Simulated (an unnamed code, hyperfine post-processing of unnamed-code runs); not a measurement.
# A contact shift by hand: 7Li in LiMnPO4

A spin-polarised calculation (DFT, PBEsol+U, plane-wave PAW, default files (PAW set soft_2), collinear spin, scalar-relativistic; the unnamed code) with all Mn moments parallel (S = 2.5 each) puts a spin density ρ↑ − ρ↓ of 0.005263 e/Å³, counted along the moments, at one Li nucleus (4 Mn through links of 106° (2) and 116° (2)). Take g = 2, spin-only moments and Θ = 0 K (a pure Curie law); γ/2π of 7Li is 16.5483 MHz/T.

**Task.** Find the contact field, the hyperfine constant and the contact shift at 298 K and 360 K, supposing that the crystal is a paramagnet with these local moments at both.

1. A spin density ρ_s carries a moment density μB ρ_s, and the contact field is B_c = (2μ₀/3) μB ρ_s. For 1 e/Å³ that is 7.769 T, so B_c = 0.04089 T.

2. With H = A S·I summed over the ions, A = γB_c/(2πS) = 16.5483 × 0.04089 / 2.5 = 0.271 MHz.

3. In a field B0 the paramagnet reaches only a fraction of saturation, M/M_sat = g μB (S + 1) B0 / [3 k_B (T − Θ)]. At 298 K this is 5.2595e-03 per tesla, or 1.24 % at 2.35 T.

4. The shift is that fraction of B_c over B0, so B0 drops out: δ = 0.04089 × 5.2595e-03 × 10⁶ = 215 ppm at 298 K.

5. At 360 K it scales by (298 − Θ)/(360 − Θ) = 0.828, to 178 ppm.

6. The sign says that the spin at the nucleus is parallel to the Mn moments, as where half-filled orbitals delocalise onto the site. Over this level and the 2 others of the session's ladder with the same moment and an open gap (any hybrids aside), the field runs from 0.0390 to 0.0452 T. Orbital and pseudocontact parts are not included.

The run (unnamed code, SCF and fields at the nuclei, PBEsol+U, spin-polarised, LiMnPO4, 28 atoms, k-mesh 3×5×4, cutoff 420 eV) took 46 s on 4 threads of Intel Xeon 6975P-C (Granite Rapids), shared host.

[Hosts, paths, dates, database ids (printed as entryN), source tags and the programs' standing remarks are cut or masked in the printed files.]
